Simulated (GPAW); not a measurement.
# SiC (Moissanite 3C): what the settings do to the optical spectrum, part 2 of 2

Settings are changed, step by step, from a base run on SiC (Moissanite 3C).

GPAW 26.7.0; DFT, PBE, plane-wave PAW (GPAW data sets), scalar-relativistic, RPA, optical limit.

So far, electronic dielectric constant ε∞, mean over x, y and z (by symmetry where fewer were run): step 4 (dielectric function, RPA) 6.63.

### Step 8. Scissors of 1 eV

Contents of df.py:

```python
from gpaw.response.df import DielectricFunction

df = DielectricFunction('full.gpw', frequencies={'type': 'nonlinear', 'domega0': 0.03, 'omega2': 8},
                        ecut=70,
                        eta=0.12,
                        nbands=19,
                        eshift=1,
                        txt='df.txt')
for direction in ['x']:
    df.get_dielectric_function(xc='RPA', direction=direction, filename=f'df_{direction}.csv')
```

Launch:

```bash
$ OMP_NUM_THREADS=1 python df.py
```

Log:

```text
Using integrator: PointIntegrator
NonLinearFrequencyDescriptor(from 0.000 to 58.017 eV, 484 points)
Nonperiodic BCs:  [False False False]
Using integrator: PointIntegrator
NonLinearFrequencyDescriptor(from 0.000 to 58.017 eV, 484 points)
Nonperiodic BCs:  [False False False]

Calculating chi0 body with:
    Ground state adapter containing:
    Number of spins: 1
    Number of kpoints: 4096
    Number of irreducible kpoints: 145
    Number of completely occupied states: 4
    Number of partially occupied states: 4

    Linear response parametrization:
    q_c: [0.0, 0.0, 0.0]
[...]
Calculating chi0 optical extensions with:
    Ground state adapter containing:
    Number of spins: 1
    Number of kpoints: 4096
    Number of irreducible kpoints: 145
    Number of completely occupied states: 4
    Number of partially occupied states: 4

    Linear response parametrization:
    Number of frequency points: 484
    Planewave cutoff: 70.0
    Number of bands: 19
    Number of planewaves: 27
    Broadening (eta): 0.12
Integrating chi0 head and wings.

Symmetries of q_c:
    Direct symmetries (Uq -> q): 24
    Indirect symmetries (TUq -> q): 24
In total 48 allowed symmetries.

145 groups of equivalent kpoints. 96.4599609375% reduction.

Integral kind: spectral function wings
```

Run time: 5.8 s. Hardware: 1 thread of Arm Neoverse V1, shared host; peak memory 0.23 GiB.

This step gave:

* electronic dielectric constant ε∞, mean over x, y and z (by symmetry where fewer were run): 5.997
* main peak of Im epsilon, first axis: 7.902 eV

The Im ε has structure finer than the step of the table below, so its rows give means over 0.5 eV, whole bins alone (the curve runs from 0 to 14.0 eV). Peaks (eV: height): base run 6.93: 21.0, 8.27: 13.7; scissors of 1 eV 7.91: 20.9, 9.28: 13.7.

The runs together. Table of Im ε by photon energy; means over each step:

```csv
photon energy (eV),base run,scissors of 1 eV
0.5,0.0126,0.00836
1.0,0.0260,0.0171
1.5,0.0414,0.0268
2.0,0.0603,0.0380
2.5,0.0853,0.0517
3.0,0.121,0.0692
3.5,0.180,0.0930
4.0,0.308,0.128
4.5,1.04,0.187
5.0,2.75,0.315
5.5,5.41,1.04
6.0,8.63,2.76
6.5,15.3,5.43
7.0,18.3,8.66
7.5,9.96,15.4
8.0,10.9,18.3
8.5,11.1,10.0
9.0,9.06,10.9
9.5,7.79,11.1
10.0,6.31,9.10
10.5,4.71,7.81
11.0,3.25,6.35
11.5,3.50,4.74
12.0,3.29,3.27
12.5,2.30,3.52
13.0,2.02,3.31
13.5,1.88,2.32
```

ε∞ goes from 6.63 to 6.00 and the main peak goes from 6.91 to 7.90 eV, at about the same cost with the bands' step included (this step alone took 5.8 s, against 5.7 s).

### Step 9. Scissors of 1.5 eV

Edit df.py of step 8 so:

```diff
@@ -6,3 +6,3 @@
                         nbands=19,
-                        eshift=1,
+                        eshift=1.5,
                         txt='df.txt')
```

Launch:

```bash
$ OMP_NUM_THREADS=1 python df.py
```

Log:

```text
Using integrator: PointIntegrator
NonLinearFrequencyDescriptor(from 0.000 to 58.017 eV, 484 points)
Nonperiodic BCs:  [False False False]
Using integrator: PointIntegrator
NonLinearFrequencyDescriptor(from 0.000 to 58.017 eV, 484 points)
Nonperiodic BCs:  [False False False]

Calculating chi0 body with:
    Ground state adapter containing:
    Number of spins: 1
    Number of kpoints: 4096
    Number of irreducible kpoints: 145
    Number of completely occupied states: 4
    Number of partially occupied states: 4

    Linear response parametrization:
    q_c: [0.0, 0.0, 0.0]
[...]
Calculating chi0 optical extensions with:
    Ground state adapter containing:
    Number of spins: 1
    Number of kpoints: 4096
    Number of irreducible kpoints: 145
    Number of completely occupied states: 4
    Number of partially occupied states: 4

    Linear response parametrization:
    Number of frequency points: 484
    Planewave cutoff: 70.0
    Number of bands: 19
    Number of planewaves: 27
    Broadening (eta): 0.12
Integrating chi0 head and wings.

Symmetries of q_c:
    Direct symmetries (Uq -> q): 24
    Indirect symmetries (TUq -> q): 24
In total 48 allowed symmetries.

145 groups of equivalent kpoints. 96.4599609375% reduction.

Integral kind: spectral function wings
```

Run time: 5.7 s. Hardware: 1 thread; peak memory 0.23 GiB.

This step gave:

```
electronic dielectric constant ε∞, mean over x, y and z (by symmetry where fewer were run) : 5.734
main peak of Im epsilon, first axis                                                        : 8.420 eV
```

The Im ε has structure finer than the step of the table below, so its rows give means over 0.5 eV, whole bins alone (the curve runs from 0 to 14.0 eV). Peaks (eV: height): base run 6.93: 21.0, 8.27: 13.7; scissors of 1.5 eV 8.39: 20.8, 9.75: 13.7.

The runs together. The Im ε by photon energy; means over each step:

```csv
photon energy (eV),base run,scissors of 1.5 eV
0.5,0.0126,0.00697
1.0,0.0260,0.0142
1.5,0.0414,0.0222
2.0,0.0603,0.0312
2.5,0.0853,0.0418
3.0,0.121,0.0550
3.5,0.180,0.0721
4.0,0.308,0.0956
4.5,1.04,0.131
5.0,2.75,0.189
5.5,5.41,0.317
6.0,8.63,1.05
6.5,15.3,2.76
7.0,18.3,5.44
7.5,9.96,8.66
8.0,10.9,15.4
8.5,11.1,18.3
9.0,9.06,10.0
9.5,7.79,11.0
10.0,6.31,11.1
10.5,4.71,9.11
11.0,3.25,7.84
11.5,3.50,6.36
12.0,3.29,4.75
12.5,2.30,3.28
13.0,2.02,3.53
13.5,1.88,3.32
```

ε∞ goes from 6.63 to 5.73 and the main peak goes from 6.91 to 8.42 eV, at about the same cost with the bands' step included (this step alone took 5.7 s, against 5.7 s).

### Step 10. Cost and result

Times include the step that made the bands; memory is that of the last step alone.

Times are for 1 thread of Arm Neoverse V1, shared host. The runs compared:

```csv
no.,run,"electronic dielectric constant ε∞, mean over x, y and z (by symmetry where fewer were run)","main peak of Im epsilon, first axis (eV)",time,memory (GiB)
1,"dielectric function, RPA",6.630,6.913,43 s,0.23
2,scissors of 0.25 eV,6.456,7.156,43 s,0.23
3,scissors of 0.5 eV,6.293,7.415,43 s,0.23
4,scissors of 0.75 eV,6.140,7.658,43 s,0.23
5,scissors of 1 eV,5.997,7.902,43 s,0.23
6,scissors of 1.5 eV,5.734,8.420,43 s,0.23
```

### Step 11. What came out

```
electronic dielectric constant ε∞, mean over x, y and z (by symmetry where fewer were run) (RPA) : 6.63
main peak of Im epsilon, first axis                                                              : 6.91 eV
```

ε∞ moves most in “scissors of 1.5 eV” (-14 %), “scissors of 1 eV” (-10 %) and “scissors of 0.75 eV” (-7 %). On the mesh the gap is 1.35 eV and the least direct gap 4.54 eV, so on this mesh the band edges lie at different points. Across the runs of step 10 the electronic dielectric constant ε∞, mean over x, y and z (by symmetry where fewer were run) runs from 5.73 (scissors of 1.5 eV) to 6.63 (dielectric function, RPA). Excitons and phonon-assisted transitions are missing; PBE gaps are as a rule too small, which pulls the onset down and ε∞ up. The sum runs over mesh points, so small or evenly spaced maxima can still be ripples of the mesh.

[Machine, clock and banner lines and Python warnings are left out of the logs.]

[Logs are printed without paths, hosts, clocks, repeated set-up lines and the standing remarks that a program may print on its own settings, such as how far it seeks lower states.]

[Hosts, paths, dates, database ids (printed as entryN), source tags and the programs' standing remarks are cut or masked in the printed files.]
